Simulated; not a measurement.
# Collinear magnetic orders of SrMn2As2

A self-consistent run ends on one state, which hangs on the start. Several orders of SrMn2As2 are therefore started and their energies compared.

Program: an electronic-structure code. Level of theory: PBE; plane-wave spin-polarised DFT, collinear, PAW, self-consistent single point; PAW set soft_1. Results are calculated unless marked as measured.

**Measured values to reproduce.**

“Antiferromagnetism in trigonal SrMn2As2 and CaMn2As2 single crystals” (2016, arxiv:1605.02052) quotes from earlier work for SrMn2As2, trigonal CaAl2Si2-type (companion study): moment (ordered moment per Mn, collinear AFM in ab plane) 3.6 μB [quoted from a companion neutron diffraction study].

This is a report of a sequence of runs, with most program output left out.

### 1. Set-up

It takes space group P-3m1 (No. 164, trigonal). The conventional cell has a = 4.076 Å, b = 4.076 Å, c = 7.351 Å, α = 90.00°, β = 90.00°, γ = 120.00°. Nearest to Sr lie 6 As at 3.14 Å. Nearest to Mn lie 4 As at 2.43 to 2.48 Å. Nearest to As lie 4 Mn at 2.43 to 2.48 Å and 3 Sr at 3.14 Å. Farther neighbours are not listed.

### 2. Order 1, typed as ferro ++

A self-consistent run from these starting moments shows which magnetic state they lead to.

All moments start parallel, the simplest order.

input.yaml reads:

```yaml
crystal:
  lattice:
    - [4.0763099881, 0.0, 0.0]
    - [-2.0381549941, 3.5301880034, 0.0]
    - [0.0, 0.0, 7.351467]
  atoms:
    - { symbol: Sr, position: [0.0, 0.0, 0.0] }
    - { symbol: Mn, position: [0.66666667, 0.33333333, 0.387683], spin: 3.5 }
    - { symbol: Mn, position: [0.33333333, 0.66666667, 0.612317], spin: 3.5 }
    - { symbol: As, position: [0.66666667, 0.33333333, 0.717957] }
    - { symbol: As, position: [0.33333333, 0.66666667, 0.282043] }
magnetization:
  spin_polarized: true
kpoints:
  mp_grid: { grid: [10, 10, 4] }
hamiltonian:
  xc: pbe
  pseudopotentials: { kind: paw, paw: { folder: soft_1 } }
scf:
  occupations: { method: fermi_dirac, width: 0.05 }
  lower_state_search: "off"
checkpoint:
  write: ground.run
  compress: false
  write_wavefunctions: false
  write_every: 100000
```

The run is started by

```bash
$ dft run input.yaml --threads 4 --pin off --max-ram 8192MiB --backend cpu --events-out ev --progress --plain --runs-dir out
```

The job ended after 9.5 s (4 threads of Intel Xeon Platinum 8375C at 2.90GHz (Ice Lake), shared host; peak memory 0.74 GiB; 34 s of CPU time).

Site moment by atom:

| atom | site moment (μB) |
| --- | --- |
| Sr1 | 0.01 |
| Mn2 | 2.74 |
| Mn3 | 2.74 |
| As4 | -0.09 |
| As5 | -0.09 |

The run ends ferromagnetic, with moments up to 2.74 μB.

### 3. Start 2: antiferro +−

Now an order with opposed moments, at the same cutoff and smearing.

input.yaml: that of step 2 with these lines changed.

```diff
@@ -8,3 +8,3 @@
     - { symbol: Mn, position: [0.66666667, 0.33333333, 0.387683], spin: 3.5 }
-    - { symbol: Mn, position: [0.33333333, 0.66666667, 0.612317], spin: 3.5 }
+    - { symbol: Mn, position: [0.33333333, 0.66666667, 0.612317], spin: -3.5 }
     - { symbol: As, position: [0.66666667, 0.33333333, 0.717957] }
```

It took 13 s on 4 threads; peak memory 0.72 GiB; 49 s of CPU time.

Site moment by atom:

| atom | site moment (μB) |
| --- | --- |
| Sr1 | 0.00 |
| Mn2 | 3.32 |
| Mn3 | -3.32 |
| As4 | 0.02 |
| As5 | -0.02 |

The run ends antiferromagnetic, with moments up to 3.32 μB, 106 meV an atom below the first run in free energy.

### 4. Order 3, typed as antiferro q=(0,0,1/2) +−−+

Wavevectors q are in fractions of the reciprocal vectors of the first cell as typed.

This order needs a doubled cell of 10 atoms.

input.yaml, the sections that differ from step 3:

```yaml
crystal:
  lattice:
    - [4.0763099881, 0.0, 0.0]
    - [-2.0381549941, 3.5301880034, 0.0]
    - [0.0, 0.0, 14.702934]
  atoms:
    - { symbol: Sr, position: [0.0, 0.0, 0.0] }
    - { symbol: Sr, position: [0.0, 0.0, 0.5] }
    - { symbol: Mn, position: [0.66666667, 0.33333333, 0.1938415], spin: 3.5 }
    - { symbol: Mn, position: [0.66666667, 0.33333333, 0.6938415], spin: -3.5 }
    - { symbol: Mn, position: [0.33333333, 0.66666667, 0.3061585], spin: -3.5 }
    - { symbol: Mn, position: [0.33333333, 0.66666667, 0.8061585], spin: 3.5 }
    - { symbol: As, position: [0.66666667, 0.33333333, 0.3589785] }
    - { symbol: As, position: [0.66666667, 0.33333333, 0.8589785] }
    - { symbol: As, position: [0.33333333, 0.66666667, 0.1410215] }
    - { symbol: As, position: [0.33333333, 0.66666667, 0.6410215] }
kpoints:
  mp_grid: { grid: [10, 10, 2] }
# magnetization, hamiltonian, scf, checkpoint: as in step 3
```

Run time: 9.5 s. Hardware: 4 threads; peak memory 1.2 GiB.

Site moment by atom:

| atom | site moment (μB) |
| --- | --- |
| Sr1 | 0.01 |
| Sr2 | -0.01 |
| Mn3 | 3.32 |
| Mn4 | -3.32 |
| Mn5 | -3.32 |
| Mn6 | 3.32 |
| As7 | 0.01 |
| As8 | -0.01 |
| As9 | -0.01 |
| As10 | 0.01 |

The run ends antiferromagnetic, with moments up to 3.32 μB, 102 meV an atom below the first run in free energy.

### 5. Order 4, typed as antiferro q=(0,1/2,0) +−+−

The cell is doubled to 10 atoms to hold this order.

This run holds the same structure in another cell (b 4.076 → 8.153 Å, c 14.703 → 7.351 Å).

input.yaml, the sections that differ from step 4:

```yaml
crystal:
  lattice:
    - [4.0763099881, 0.0, 0.0]
    - [-4.0763099882, 7.0603760068, 0.0]
    - [0.0, 0.0, 7.351467]
  atoms:
    - { symbol: Sr, position: [0.0, 0.0, 0.0] }
    - { symbol: Sr, position: [0.0, 0.5, 0.0] }
    - { symbol: Mn, position: [0.66666667, 0.166666665, 0.387683], spin: 3.5 }
    - { symbol: Mn, position: [0.66666667, 0.666666665, 0.387683], spin: -3.5 }
    - { symbol: Mn, position: [0.33333333, 0.333333335, 0.612317], spin: 3.5 }
    - { symbol: Mn, position: [0.33333333, 0.833333335, 0.612317], spin: -3.5 }
    - { symbol: As, position: [0.66666667, 0.166666665, 0.717957] }
    - { symbol: As, position: [0.66666667, 0.666666665, 0.717957] }
    - { symbol: As, position: [0.33333333, 0.333333335, 0.282043] }
    - { symbol: As, position: [0.33333333, 0.833333335, 0.282043] }
kpoints:
  mp_grid: { grid: [10, 5, 4] }
# magnetization, hamiltonian, scf, checkpoint: as in step 4
```

Run time: 20 s. Hardware: 4 threads; peak memory 1.8 GiB.

The run ends antiferromagnetic, with moments up to 3.24 μB, 32.4 meV an atom below the first run in free energy.

### 6. Run 5 (antiferro q=(0,1/2,0) +−−+)

The cell is doubled to 10 atoms to hold this order.

input.yaml: that of step 5 with these lines changed.

```diff
@@ -10,4 +10,4 @@
     - { symbol: Mn, position: [0.66666667, 0.666666665, 0.387683], spin: -3.5 }
-    - { symbol: Mn, position: [0.33333333, 0.333333335, 0.612317], spin: 3.5 }
-    - { symbol: Mn, position: [0.33333333, 0.833333335, 0.612317], spin: -3.5 }
+    - { symbol: Mn, position: [0.33333333, 0.333333335, 0.612317], spin: -3.5 }
+    - { symbol: Mn, position: [0.33333333, 0.833333335, 0.612317], spin: 3.5 }
     - { symbol: As, position: [0.66666667, 0.166666665, 0.717957] }
```

The job ended after 17 s (4 threads; peak memory 1.8 GiB).

The run ends antiferromagnetic, with moments up to 3.38 μB, 74.8 meV an atom below the first run in free energy.

### 7. Ranking

Lowest of the starts tried; no proof of the ground state. Ranking, by row:

| typed order | final state | order kept | energy over the lowest (meV an atom) | energy (meV a magnetic atom) | largest moment (μB) | net moment (μB a cell) | atoms |
| --- | --- | --- | --- | --- | --- | --- | --- |
| antiferro +- | antiferromagnetic | yes | 0 | 0 | 3.318 | 0 | 5 |
| antiferro q=(0,0,1/2) +--+ | antiferromagnetic | yes | 3.886 | 9.715 | 3.324 | 0 | 10 |
| antiferro q=(0,1/2,0) +--+ | antiferromagnetic | yes | 30.97 | 77.43 | 3.382 | 0 | 10 |
| antiferro q=(0,1/2,0) +-+- | antiferromagnetic | yes | 73.41 | 183.5 | 3.239 | 0 | 10 |
| ferro ++ | ferromagnetic | yes | 105.8 | 264.5 | 2.74 | 5.805 | 5 |

### 8. Do the couplings give these energies?

Couplings from a run on the lowest state (constrained moments), for some of the shells:

| pair | distance (Å) | mean J (meV) | range within the shell (meV) |
| --- | --- | --- | --- |
| Mn–Mn | 2.88 | -39.1 | 0 |
| Mn–Mn | 4.08 | -13.6 | 0 |
| Mn–Mn | 4.99 | -4.95 | 0 |
| Mn–Mn | 6.17 | -0.0659 | 0 |
| Mn–Mn | 6.44 | -1.16 | 0 |
| Mn–Mn | 7.06 | -0.389 | 0 |
| Mn–Mn | 7.35 | 0.605 | 0 |
| Mn–Mn | 7.39 | -0.944 | 0 |

With E = −Σ J e·e over ordered pairs, summed pair by pair out to 11.74 Å, the orders cost (meV a magnetic atom):

| typed order | self-consistent | from the couplings |
| --- | --- | --- |
| antiferro +- | 0.0 | 0.0 |
| antiferro q=(0,0,1/2) +--+ | 9.7 | 9.8 |
| antiferro q=(0,1/2,0) +--+ | 77.4 | 1.3 |
| antiferro q=(0,1/2,0) +-+- | 183.5 | 48.8 |
| ferro ++ | 264.5 | 268.7 |

### 9. Results

```
lowest state found                : antiferromagnetic (typed antiferro +−)
largest site moment in that state : 3.32 μB
net moment a cell in that state   : 0 μB
next state                        : antiferromagnetic, 9.72 meV a magnetic atom higher
```

**Reading.** Of the runs that finished, the antiferromagnetic state from the start «antiferro +−» lies lowest, with moments up to 3.32 μB, 9.7 meV a magnetic atom below the next, another antiferromagnetic state. A coupling run on the lowest state with moments reads a negative rotation (-7.1 meV a cell at q = (0.00, 0.30, 0.00) of its cell, a point of a coarse mesh), so another order, collinear or not, may lie lower; for orders in the ranking the self-consistent energies outweigh this reading. The couplings rank the orders otherwise than the self-consistent runs; why was not tested.

Caveats: Only free energies at a smearing of 0.05 eV are compared; with states at the Fermi level the differences shift at zero width. Only the starts of this study were tried; further patterns, canted and longer-period orders are not in the ranking. Computed site moments are spin alone, inside a sphere; measured ones hold the orbital part as well. The cell is a computed entry of a database, at its computed volume; whether it is the phase that this substance takes at low temperature was not checked, so the results belong to this structure alone. The program's own search for lower states was off in the run that this rests on.

Comparison with the measured values:

```
        quantity  measured            PBE
moment (Mn) (μB)       3.6  3.32 (-7.8 %)
```

Measured values from arxiv:1605.02052 (2016).

**Verdict.** The moment is off by -7.8 %. No cell relaxation is part of this session.

[Logs and program files are shortened in this print: banners, set-up blocks, solver, clock and traceback lines can be left out without a mark of their own.]

[Logs are printed without paths, hosts, clocks, repeated set-up lines and the standing remarks that a program may print on its own settings, such as how far it seeks lower states.]

[Hosts, paths, dates, database ids (printed as entryN), source tags and the programs' standing remarks are cut or masked in the printed files.]

[Where a cell is said to come from a database of computed structures, the database is the Materials Project.]
